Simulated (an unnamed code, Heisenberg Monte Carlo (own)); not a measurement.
# CrIr3: checking a spin model with pencil and paper

The couplings of CrIr3 come from one DFT run. What ordering temperature do they give in mean field, and can the program's values be reproduced by hand?

Program: the unnamed code. Level of theory: PBE; plane-wave spin-polarised DFT, collinear, default PAW files, exchange couplings from one run's states. Results are calculated unless marked as measured.

In doubt: couplings from runs with rigid moments are approximate, which bears on exchange couplings and what follows from them.

## (1) The structure

It takes space group Pm-3m (No. 221, cubic). The conventional cell has a = 3.814 Å, b = 3.814 Å, c = 3.814 Å, α = 90.00°, β = 90.00°, γ = 90.00°. Cr has 12 Ir at 2.70 Å nearest. Nearest to Ir lie 4 Cr at 2.70 Å and 8 Ir at 2.70 Å. Farther neighbours are not listed.

Structure file:

```cif
data_structure
_symmetry_space_group_name_H-M 'Pm-3m'
_symmetry_Int_Tables_number 221
_cell_length_a 3.8141
_cell_length_b 3.8141
_cell_length_c 3.8141
_cell_angle_alpha 90.000
_cell_angle_beta 90.000
_cell_angle_gamma 90.000
_cell_volume 55.49
loop_
_atom_site_label
_atom_site_type_symbol
_atom_site_symmetry_multiplicity
_atom_site_Wyckoff_symbol
_atom_site_fract_x
_atom_site_fract_y
_atom_site_fract_z
_atom_site_occupancy
Cr1 Cr 1 a 0.00000 0.00000 0.00000 1
Ir1 Ir 3 c 0.00000 0.50000 0.50000 1
```

## (2) The couplings

Input file input.yaml:

```yaml
crystal:
  lattice:
    - [3.8141374133, 0.0, 0.0]
    - [0.0, 3.8141374133, 0.0]
    - [0.0, 0.0, 3.8141374133]
  atoms:
    - { symbol: Cr, position: [0.0, 0.0, 0.0], spin: 1.7 }
    - { symbol: Ir, position: [0.0, 0.5, 0.5] }
    - { symbol: Ir, position: [0.5, 0.5, 0.0] }
    - { symbol: Ir, position: [0.5, 0.0, 0.5] }
magnetization:
  spin_polarized: true
kpoints:
  mp_grid: { grid: [10, 10, 10] }
  band_path:
    path:
      - [0.0, 0.0, 0.0]
      - [0.0, 0.5, 0.0]
      - [0.5, 0.5, 0.0]
      - [0.0, 0.0, 0.0]
      - [0.5, 0.5, 0.5]
      - [0.0, 0.5, 0.0]
      - [0.5, 0.5, 0.5]
    npoints: 11
hamiltonian:
  xc: pbe
scf:
  occupations: { method: fermi_dirac, width: 0.05 }
  lower_state_search: "off"
output:
  write_bands: true
  eigenstates:
    nscf_kmesh: { grid: [12, 12, 12] }
    top_band: c66
    exchange_couplings: { magnetic: [{ species: Cr }] }
checkpoint:
  read: ground.run
```

The run is started by

```sh
dft run input.yaml --threads 2 --pin off --max-ram 5120MiB --backend cpu --events-out ev --progress --plain --runs-dir out
```

Numbers of over 12 decimals in the logs are rounded to 6 here.

The program printed:

```text
[...]
k-point 0 ↑: bands = [... 29 lower, 24.5003, 24.9123, 24.9622, 24.9622, 24.9622, 25.5273, 25.5273, 25.5273, ... 4 higher]
  k-point 1 ↑: bands = [... 29 lower, 24.0600, 24.3353, 24.4239, 24.7590, 24.9615, 25.0174, 25.0174, 25.1000, ... 4 higher]
  k-point 2 ↑: bands = [... 29 lower, 23.0770, 23.8059, 23.9065, 24.0590, 24.4712, 24.4979, 24.4979, 24.9600, ... 4 higher]
  k-point 55 ↓: bands = [... 29 lower, 23.3013, 23.3013, 23.3013, 24.8395, 24.8395, 24.8395, 25.4486, 25.4486, ... 4 higher]
[key lines of the parts left out:]
SCF converged after 2 iterations
Magnetization: 1.1624 μB (33.0812 up, 31.9188 down)
Free energy (F): -39184.593878 eV
Fermi energy:    23.537895 eV
```

Wall time 13 min (2 threads of Arm Neoverse V2, shared host); peak memory 3.1 GiB.

This run about the ferromagnetic state, at constrained moments, gave the couplings below. The convention is E = −Σ J_ij e_i·e_j over ordered pairs of unit vectors, so every pair counts twice and J > 0 favours parallel moments. The Cr atoms that carry the moments see the same couplings, so one of them stands for all; s is +1 for neighbours whose moment is parallel in this state and −1 for opposed ones.

```
distance (Å)  neighbours z   s  J (meV)
        3.81             6  +1     7.34
        5.39            12  +1     6.06
        6.61             8  +1    -1.26
        7.63             6  +1    0.856
        8.53            24  +1    0.229
```

Shells beyond 8.53 Å are left out: from this cut on the running sum stays, over the next shells, within 2.5 % of the sum out to 10.8 Å, so closeness to the program's value is partly built in; the exercise shows the formula.

## (3) Mean-field temperature

Replace the neighbours of one spin by their thermal mean, ⟨e_j⟩ = s_j m ẑ. Since each pair enters the energy twice, the spin feels E = −h e_z with h = 2 J₀ m and J₀ = Σ z s J. A classical unit vector in this field has m = L(h/k_BT), and the Langevin function starts as L(x) ≈ x/3. A solution with m ≠ 0 first appears where 2 J₀/(3 k_BT) = 1.

| distance (Å) | z × s × J | term (meV) | running J₀ (meV) | 2 J₀/3k_B (K) |
| --- | --- | --- | --- | --- |
| 3.81 | 6 × (+1) × (7.34) | 44.0 | 44.0 | 341 |
| 5.39 | 12 × (+1) × (6.06) | 72.7 | 117 | 903 |
| 6.61 | 8 × (+1) × (-1.26) | -10.1 | 107 | 825 |
| 7.63 | 6 × (+1) × (0.856) | 5.14 | 112 | 865 |
| 8.53 | 24 × (+1) × (0.229) | 5.50 | 117 | 908 |

With k_B = 0.08617 meV/K: T = 2 × 117.3 / (3 × 0.08617) = 908 K. The program, summing all shells, gives 870 K.

## (4) A magnon energy

A small precession e_i ∝ exp(iq·R_i) about the ferromagnet obeys ħω(q) = (2g/μ)[J(0) − J(q)], without damping, with g = 2, μ = 1.171 the moment in Bohr magnetons that a rotation carries, and J(q) = Σ J cos(q·R). At the point M, q = (0.500, 0.500, 0.000) in fractions of the reciprocal vectors:

| distance (Å) | z | Σ cos(q·R) | (z − Σ cos) × J (meV) |
| --- | --- | --- | --- |
| 3.81 | 6 | -2.00 | 58.7 |
| 5.39 | 12 | -4.00 | 97.0 |
| 6.61 | 8 | 8.00 | 0 |
| 7.63 | 6 | 6.00 | 0 |
| 8.53 | 24 | -8.00 | 7.33 |

The sum is 163 meV, so ħω = 4 × 163.0 / 1.171 = 557 meV. The program's branch has 541 meV there.

## (5) Energies of other orders

The energy of a collinear order is −Σ z s J a spin, with the signs s of that order. Summed by program over every pair out to 10.8 Å, against the free energies of self-consistent runs at a smearing of 0.05 eV (meV a magnetic atom, above «ferro +»; q in fractions of the reciprocal vectors of the smallest cell):

| typed order | from the couplings | self-consistent | largest moment (μB) |
| --- | --- | --- | --- |
| antiferro q=(1/2,1/2,1/2) +− | 78.8 | 87.4 | 1.62 |
| antiferro q=(0,0,1/2) +− | 106 | 105 | 1.31 |
| antiferro q=(0,1/2,1/2) +− | 159 | 149 | 1.17 |

## (6) Summary of results

```json
{
  "J₀ from the table": "117 meV",
  "mean-field temperature by hand": "908 K",
  "mean-field temperature of the program": "870 K",
  "magnon at M, by hand and by the program": "557 and 541 meV"
}
```

The table gives J₀ = 117 meV and a mean-field temperature of 908 K, 4.3 % from the program's value. Summed by distance, the neighbours at 5.39 Å support the order most, with 72.7 meV. The negative terms, 1 of 5, work against the order and lower J₀ by 10.1 meV together. The couplings miss the energies of the other orders by up to 10 %; leaving out the last 1 Å of pairs moves the sums by under 0.01 meV. Fluctuations lower the estimate: 676 K by Tyablikov, 709 K by Monte Carlo (own code), smoothed heat-capacity peak and 789 K by its susceptibility peak, against 870 K in mean field.

To bear in mind: In sibling runs with other settings (the kind of rotation; 1 of 1 at rigid moments) this order has 642 K in mean field. This exercise is set only for crystals whose listed pairs give the program's mean-field value within 4 %, so that agreement is no test of the method. Temperatures are for classical spins of fixed length. The cell is a computed entry of a database, at its computed volume; whether it is the phase that this substance takes at low temperature was not checked, so the results belong to this structure alone. The program's own search for lower states was off in the run that this rests on.

[Logs and program files are shortened in this print: banners, set-up blocks, solver, clock and traceback lines can be left out without a mark of their own.]

[Logs are printed without paths, hosts, clocks, repeated set-up lines and the standing remarks that a program may print on its own settings, such as how far it seeks lower states.]

[Hosts, paths, dates, database ids (printed as entryN), source tags and the programs' standing remarks are cut or masked in the printed files.]

[Where a cell is said to come from a database of computed structures, the database is the Materials Project.]
